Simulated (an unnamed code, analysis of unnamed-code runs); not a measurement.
# Charge state 0 of V_Br in LiBr (Fm-3m), part 2 of 2

Wanted: the geometry of V_Br at charge 0 in LiBr (Fm-3m), and the states that it brings. We take a cell of 54 host atoms with 1 Br taken out.

unnamed code; plane-wave PAW DFT, PBE; relaxation and single points of a defect supercell.

So far: The structure; Relaxation, PBE.

## Step 3: Single point on the relaxed structure

Level of this step: plane-wave PAW DFT, PBE; single point of a neutral defect supercell on the structure relaxed with PBE (unnamed code).

Defect states can disperse in a cell of this size, so the energy is taken again at a 2×2×2 shifted mesh, on the relaxed structure. This run also reports how far each state near the gap is spread, and the spin density at the nuclei.

The sampling is now a 2×2×2 shifted mesh.

File q0_M1.point/input.yaml:

```yaml
crystal:
  checkpoint: "../q0_M1.relax_smeared.run"
  host: checkpoint
basis:
  ecutwfc: 420
  xc_grid: 2
hamiltonian:
  xc: pbe
kpoints:
  mp_grid: { grid: [2, 2, 2], shift: [0.5, 0.5, 0.5] }
magnetization:
  spin_polarized: true
  initial_magnetization: 1
  spin_locking: { lock_magnetization: hard }
scf:
  occupations: { method: fermi_dirac, width: 0.01 }
  max_iter: 60
output:
  forces: true
  eigenvalues: true
  charged_corrections:
    epsilon: 3.56
    static_epsilon: 12.63
    defect_position: [0.5, 0.5, 0.5]
  eigenstates: { localisation: true }
  populations: true
  efg: {}
  band_densities: [{ bands: [v1, v1] }, { bands: [c1, c1] }]
  write_density: true
  write_potential: true
  volumetric_format: npy
checkpoint:
  read: "../q0_M1.relax_smeared.run"
  write: "../q0_M1.point.run"
  compress: false
  write_wavefunctions: false
  write_every: 100000
```

The run is started by

```console
dft run input.yaml --threads 4 --pin off --max-ram 7536MiB --backend cpu --events-out ev --progress --plain --runs-dir out
```

Numbers of over 12 decimals in the logs are rounded to 6 here.

Log:

```text
[...]
crystal.checkpoint: the structure is that of <dir>, a `relax` run, at its step 3: its result, under pbe at a charge of 0 e; 53 atoms read, 0 with a starting moment; crystal.structure_sha256 for this input is
[...]
Crystal: 53 atoms, lattice volume = 1128.480 Å³
Basis set: ecut = 420 eV, 22123 PW (Γ), exchange–correlation on 160×160×160 points (8 copies of the dense FFT grid, shifted against one another)
Bands: 185, of which v1, the nominal top of the filled ones, is band 132 counted from 1 (131 counted from 0)
Symmetry: 1 space group operations
[...]
k-points: 4 of 8 (time reversal used)
[...]
Stability of the state it starts from, as read at its close in the collinear treatment: not read negative (Ritz values of 1 − χ₀K, real part plus size of imaginary part, from 1.0 to 1.1, by its mixing steps under no symmetry); [...]
Starting moments: Σ|m| = 1 μB on 53 of 53 sites; this step starts from the density that it was given
[...]
SCF iter   1: F=—  HF=-77968.763340 eV  |F-HF|=—  |Δ(HF+E_count)|=         —  Δρ=7.27e-4 (↑7.27e-4 ↓6.95e-4)  dr2=4.51e-2  dr2_m=3.14e-4  M=1.000 μB ∫|m|=1.018 μB  β_m=0.30  ethr=1.24e-5  ⟨swp⟩=13.0  Hψ=15509  notcnv=0  defer=89
eigensolver tolerance schedule calibrated: the retry pair's looser diagonalisation under-reported the residual by θ = 0.28 (0.11/decade); [...]
[...]
SCF iter   2: F=—  HF=-77968.757251 eV  |F-HF|=—  |Δ(HF+E_count)|=   6.09e-3  Δρ=4.90e-4 (↑4.90e-4 ↓4.56e-4)  dr2=2.11e-2  dr2_m=1.64e-4  M=1.000 μB ∫|m|=1.016 μB  β_m=0.61  ethr=1.24e-5  ⟨swp⟩=2.4  Hψ=1747  notcnv=0  defer=205
[...]
SCF iter   6: F=-77968.753060 eV  HF=-77968.753060 eV  |F-HF|=4.51e-9  |Δ(HF+E_count)|=   2.57e-7  Δρ=7.07e-7 (↑7.07e-7 ↓6.83e-7)  dr2=3.45e-8  dr2_m=1.35e-10  M=1.000 μB ∫|m|=1.015 μB  ethr=2.88e-11  ⟨swp⟩=26.0  Hψ=14519  notcnv=0
SCF 1 converged in 6 iterations: F = -77968.753060 eV  dr2 = 3.45e-8
[...]
SCF converged after 6 iterations
[...]
Magnetization: 1.0000 μB (132.0000 up, 131.0000 down)
Absolute magnetization: 1.0145 μB (∫|ρ↑−ρ↓|, with the PAW one-centre terms)
[...]
Per-site moments (μB) at R_I (Å): [(5.983728446571588e-5, 1.134619), (0.000441265, 1.135047), (0.00136702, 1.131885), [... 50 left out ...]
Free energy (F): -77968.753060 eV
[...]
Internal energy: -77968.753060 eV  (E = F + TS)
E sigma→0 (E₀):  -77968.753060 eV
Fermi energy:    5.900341 (↑ 6.322122, ↓ 3.987717) eV
[...]
--- Forces (eV/Å), atoms counted from 1 ---
  atom   1  Li     0.00197837     0.00154509    -0.00148630
  atom   2  Br     0.00708499     0.00770621    -0.00227265
  [... 13 atoms left out ...]
  atom  16  Br     0.01189706    -0.01817615    -0.00051645
  [... 11 atoms left out ...]
  atom  28  Li     0.00310252     0.00325610     0.05682013
  atom  29  Br     0.01836903     0.02069213     0.00302437
  [... 2 atoms left out ...]
  atom  32  Li     0.00351422     0.05487689     0.00656312
  atom  33  Br     0.01949201     0.00412713     0.01302766
  atom  34  Li    -0.05428995     0.00012533    -0.00168556
  [... 8 atoms left out ...]
  atom  43  Br    -0.02442147     0.00149194     0.01722184
  atom  44  Li     0.05620221     0.00519348     0.00322449
  [... 1 atom left out ...]
  atom  46  Li     0.00129642    -0.06421510    -0.00091403
  [... 3 atoms left out ...]
  atom  50  Li     0.00265674    -0.00684009    -0.05767518
  [... 3 atoms left out ...]
  max |Σ_I F_I| component: 3.01e-6 eV/Å
--- PAW observables at the nuclei: V_zz in 10²¹ V/m², potentials from the cell's mean, atoms counted from 1 ---
  [... 30 lines on atoms farther from the defect left out ...]
  atom  16  Br V_zz =    +1.064098   η = 0.0434   by run symmetry: allowed
            electrostatic potential = -4905.032738 V   contact ρ = 293236.907090 e/Å³   contact ρ_s (e/Å³): all electrons +0.472377, valence +0.460903
  [... 22 lines on atoms farther from the defect left out ...]
  atom  28  Li V_zz =    +0.009966   η = 0.1830   by run symmetry: allowed
[...]
atom  29  Br V_zz =    +1.043485   η = 0.1446   by run symmetry: allowed
[...]
atom  32  Li V_zz =    +0.008602   η = 0.1661   by run symmetry: allowed
[...]
atom  33  Br V_zz =    +1.119021   η = 0.0506   by run symmetry: allowed
[...]
atom  34  Li V_zz =    +0.012264   η = 0.1086   by run symmetry: allowed
[...]
atom  43  Br V_zz =    +1.003898   η = 0.1227   by run symmetry: allowed
[...]
atom  44  Li V_zz =    +0.011438   η = 0.2069   by run symmetry: allowed
[...]
atom  46  Li V_zz =    +0.011677   η = 0.0753   by run symmetry: allowed
[...]
atom  50  Li V_zz =    +0.010838   η = 0.2217   by run symmetry: allowed
[...]
--- Band table (eV; the first three rows and the last of 8) ---
[...]
[... further k-points left out ...]
--- Löwdin populations: 53 sites ---
  site symbol       q [e]    m [muB]
     0     Li      2.3786     0.0014
     1     Br      7.5576     0.0004
  [... 13 atoms left out ...]
    15     Br      7.5592     0.0119
  [... 11 atoms left out ...]
    27     Li      2.4260     0.0897
    28     Br      7.5595     0.0115
  [... 2 atoms left out ...]
    31     Li      2.4272     0.0916
    32     Br      7.5595     0.0116
    33     Li      2.4267     0.0907
  [... 8 atoms left out ...]
    42     Br      7.5593     0.0117
    43     Li      2.4255     0.0890
  [... 1 atom left out ...]
    45     Li      2.4234     0.0852
  [... 3 atoms left out ...]
    49     Li      2.4257     0.0890
  [... 3 atoms left out ...]
  spilling = 0.007498 (of n_electrons = 263.000000)
--- Band densities, each state counted as filled ---
  window                                       electrons  max residual (eV)  cut levels
  bands: [v1, v1]                    1.000000 + 1.000000             1.1e-4           0
  bands: [c1, c1]                    1.000000 + 1.000000             4.4e-4           0
```

It took 78 s on 4 threads of Intel Xeon Platinum 8488C (Sapphire Rapids), shared host; peak memory 4.3 GiB; 4.7 min of CPU time.

Reading the cycles: dr2 is the Hartree energy of the density residual (eV), the measure of convergence; HF is the Harris–Foulkes estimate of the energy, which meets the free energy F at convergence.

Under PBE at a 2×2×2 shifted mesh the largest force component on this structure is 0.06 eV/Å.

States next to the filling edge at the first k-point, on the run's own zero (eigenstates.tsv). The participation number counts the atoms that a state is spread over, of 53; bands count from 0.

```
spin  band  energy (eV)  occupation  participation  largest share on  share
down   125        1.553        1.00           19.7               Br4   0.10
down   126        1.592        1.00           26.8              Br16   0.06
down   127        1.620        1.00           26.0              Br33   0.06
down   128        1.620        1.00           25.9               Br2   0.06
down   129        1.722        1.00           27.7              Br14   0.05
down   130        1.723        1.00           27.7              Br18   0.05
down   131        6.238        0.00           14.9              Li32   0.10
down   132        7.154        0.00           48.1               Li1   0.04
down   133        7.538        0.00           47.7              Li15   0.03
down   134        7.686        0.00           45.4              Br53   0.03
down   135        7.872        0.00           47.9               Li5   0.03
  up   126        1.587        1.00           27.0              Br16   0.06
  up   127        1.616        1.00           26.1              Br33   0.05
  up   128        1.617        1.00           26.0               Br2   0.06
  up   129        1.720        1.00           27.5              Br14   0.05
  up   130        1.720        1.00           27.5              Br18   0.05
  up   131        5.362        1.00           10.8              Li32   0.12
  up   132        7.081        0.00           49.8               Li1   0.03
  up   133        7.511        0.00           44.6              Li15   0.03
  up   134        7.593        0.00           41.5              Li34   0.04
  up   135        7.842        0.00           43.2              Br16   0.04
  up   136        7.844        0.00           43.3              Li28   0.04
```

Under PBE at the first k-point of a 2×2×2 shifted mesh, the highest filled state is spin up, spread over 11 of 53 atoms, and the lowest empty one, 0.88 eV above it, is spin down, spread over 15 of 53 atoms.

Valence electrons by atom (Löwdin), nearest atoms first, with the excess over far atoms of the same element, which can also hold differences between inequivalent host sites (the log counts sites from 0):

```
atom  distance from the centre (Å)  electrons  excess
Li34                          2.75      2.427   0.050
Li32                          2.75      2.427   0.050
Li50                          2.76      2.426   0.049
Li28                          2.76      2.426   0.049
Li44                          2.77      2.426   0.049
Li46                          2.79      2.423   0.046
Br16                          3.86      7.559   0.000
Br33                          3.87      7.560   0.000
```

The atoms' spheres hold 0.24 of the 1 μB, none over 0.03 μB.

Isotropic hyperfine couplings from the contact spin densities (Fermi contact term with core polarisation, no dipolar part), the largest:

```
atom  isotope  distance from the centre (Å)  contact spin density (e/Å³)  A (MHz)
Br10     79Br                          3.87                        0.491     81.8
Br26     79Br                          3.87                        0.489     81.4
Br22     79Br                          3.88                        0.483     80.4
Br33     79Br                          3.87                        0.483     80.4
Br45     79Br                          3.87                        0.479     79.8
Br29     79Br                          3.87                        0.478     79.6
Br16     79Br                          3.86                        0.472     78.7
Br31     79Br                          3.87                        0.466     77.5
Br12     79Br                          3.87                        0.462     77.0
Br43     79Br                          3.87                        0.461     76.7
```

Spin density in the ac plane at fractional y = 0.500, through the centre, with atoms of Br within 0.45 Å of it.

Values in units of 1e-2 e/Å³, 13 rows by 16 columns, each cell a mean:
```
0.2 0.2 0.1 0.0 0.0 0.0 0.0 0.2 0.2 0.1 0.0 0.0 0.0 0.0 0.0 0.1
0.1 0.2 0.1 0.1 0.0 0.0 0.0 0.1 0.2 0.1 0.0 0.0 0.0 0.0 0.0 0.0
0.0 0.0 0.1 0.3 0.1 0.0 0.0 0.2 0.2 0.1 0.0 0.0 0.0 0.0 0.0 0.0
0.0 0.0 0.0 0.1 0.1 0.4 0.5 0.3 0.1 0.0 0.0 0.0 0.0 0.0 0.0 0.0
0.0 0.0 0.0 0.0 0.4 1.1 1.7 1.7 1.1 0.4 0.1 0.0 0.0 0.0 0.0 0.0
0.1 0.1 0.1 0.1 0.4 1.4 2.5 2.8 2.5 1.6 0.6 0.1 0.2 0.0 0.1 0.1
0.2 0.3 0.1 0.3 0.1 0.9 2.2 3.0 3.1 2.5 1.4 0.3 0.2 0.1 0.2 0.2
0.1 0.1 0.1 0.1 0.0 0.2 1.1 2.1 2.6 2.5 1.7 0.7 0.1 0.1 0.0 0.1
0.0 0.0 0.0 0.0 0.0 0.0 0.2 0.7 1.3 1.5 1.1 0.5 0.1 0.0 0.0 0.0
0.0 0.0 0.0 0.0 0.0 0.0 0.0 0.1 0.2 0.3 0.3 0.1 0.1 0.1 0.0 0.0
0.0 0.0 0.0 0.0 0.0 0.0 0.0 0.1 0.2 0.1 0.0 0.0 0.3 0.1 0.0 0.0
0.0 0.0 0.0 0.0 0.0 0.0 0.1 0.2 0.2 0.0 0.0 0.0 0.0 0.1 0.3 0.1
0.1 0.1 0.0 0.0 0.0 0.0 0.1 0.1 0.2 0.1 0.0 0.0 0.0 0.0 0.1 0.2
```
Columns run along a (11.7 Å), rows up along c (11.7 Å). Atoms in or near the plane, at fractional coordinates: Br at (0.17, 0.17), Br at (0.17, 0.50), Br at (0.17, 0.83), Br at (0.50, 0.17), Br at (0.50, 0.83), Br at (0.83, 0.17), Br at (0.83, 0.50), Br at (0.83, 0.83).

Electrostatic potential energy in the ac plane at fractional y = 0.500, through the centre, with atoms of Br within 0.45 Å of it. With pseudopotentials it is smooth inside the atoms' cores, unlike the true potential.

Ten even steps from '0' (-71 eV) to '9' (9 eV), each cell a mean:
```
999999999999999999999999999999999
999888999999998889999999988899999
998522589999985235899999852258999
998500048999994000489999850004899
999840016999998300179999984001699
999986447999999864479999998645799
999999999999999999999999999999999
999999999999999999999999999999999
999999999999999999999999999999999
999878999999999999999999988899999
998522589999999999999999842258999
999500038999999999999999840004899
999840016999999999999999983002799
999997557999999999999999998645799
999999999999999999999999999999999
999999999999999999999999999999999
999999999999999999999999999999999
999888999999998789999999987899999
998522589999984225899999842258999
998500048999995000389999840004899
999840016999998410169999984002799
999986457999999875579999998755799
999999999999999999999999999999999
999999999999999999999999999999999
```
Columns run along a (11.7 Å; values clipped at the 3rd and 97th percentile), rows up along c (11.7 Å). Atoms in or near the plane, at fractional coordinates: Br at (0.17, 0.17), Br at (0.17, 0.50), Br at (0.17, 0.83), Br at (0.50, 0.17), Br at (0.50, 0.83), Br at (0.83, 0.17), Br at (0.83, 0.50), Br at (0.83, 0.83).

Valence density in the ac plane at fractional y = 0.500, through the centre, with atoms of Br within 0.45 Å of it. It is the smooth field of the valence electrons, not physical close to the nuclei.

Ten even steps from '0' (0.0 e/Å³) to '9' (1.1 e/Å³), each cell a mean:
```
001110000000011100000000111000000
013454200000135542000001355420000
014999841000149998410001599984100
013883695100149736941001497369410
001596598300015965972000158769730
000137997310001479963100013799631
000001333100000013331000000123210
000000000000000000000000000000000
001110000000000000000000111000000
013554210000000000000001355420000
014999841000000000000001599984100
013883695100000000000001497269410
001497698300000000000000159669720
000137897310000000000000014799631
000001233100000000000000000133210
000000000000000000000000000000000
001110000000011100000000111000000
013554210000135642100001356421000
015999841000159998410001599984100
014883695100139735941001497269410
001597697200014876973000158769720
000137996310001368963100013788621
000001232100000012321000000123210
000000000000000000000000000000000
```
Columns run along a (11.7 Å), rows up along c (11.7 Å). Atoms in or near the plane, at fractional coordinates: Br at (0.17, 0.17), Br at (0.17, 0.50), Br at (0.17, 0.83), Br at (0.50, 0.17), Br at (0.50, 0.83), Br at (0.83, 0.17), Br at (0.83, 0.50), Br at (0.83, 0.83).

From the caveats of place-levels on the PBE run of this state at a 2×2×2 shifted mesh, each cut to its opening words:

- charge 0 (1 μB): its alignment with the host at atomic sites is doubtful: the cell is too small to show whether the defect's potential has decayed: take a larger one

## Step 4: Summary of results

| Property | Result |
| --- | --- |
| charge | 0 |
| total moment | 1.00 μB, locked in the input |
| energy gained in the first finished relaxation of this state as set up | 0.13 eV, from the randomly displaced start |
| largest displacement from the ideal sites | 0.03 Å |
| atoms nearest to the centre | Li 2.75, Li 2.75, Li 2.76, Li 2.76, Li 2.77, Li 2.79 Å |
| highest filled state at the first k-point | spin up, spread over 11 of 53 atoms |
| lowest empty state at the first k-point | 0.88 eV above it, spin down, spread over 15 of 53 atoms |
| largest contact hyperfine coupling | 82 MHz (79Br, Br10) |

At charge 0 the cell relaxes by 0.13 eV from its start (a figure that depends in part on that start) in its first finished relaxation; after the last one (PBE) atoms stand up to 0.03 Å from the ideal sites; at the first k-point the highest filled state is spread over 11 of 53 atoms and the lowest empty one lies 0.88 eV above it. place-levels (PBE) holds charge 0 at 1 μB, and puts (+1/0) at 3.99 eV above the valence top, with a gap of 4.91 eV. The energy fell by 0.125 eV from the randomly displaced start; against the sites as typed, Br24 ends farthest off, by 0.03 Å, once the mean shift is taken out. Keep in mind: PBE makes the gap too small and tends to spread out bound carriers.

[Logs are printed without paths, hosts, clocks, repeated set-up lines and the standing remarks that a program may print on its own settings, such as how far it seeks lower states.]

[Hosts, paths, dates, database ids (printed as entryN), source tags and the programs' standing remarks are cut or masked in the printed files.]

[A defect's name tells the site on which it was built; relaxed atoms can leave that site.]

[For some hosts the program warned that the k-mesh of the response run may be too coarse for force constants and the static dielectric constant; such warnings are not shown here.]
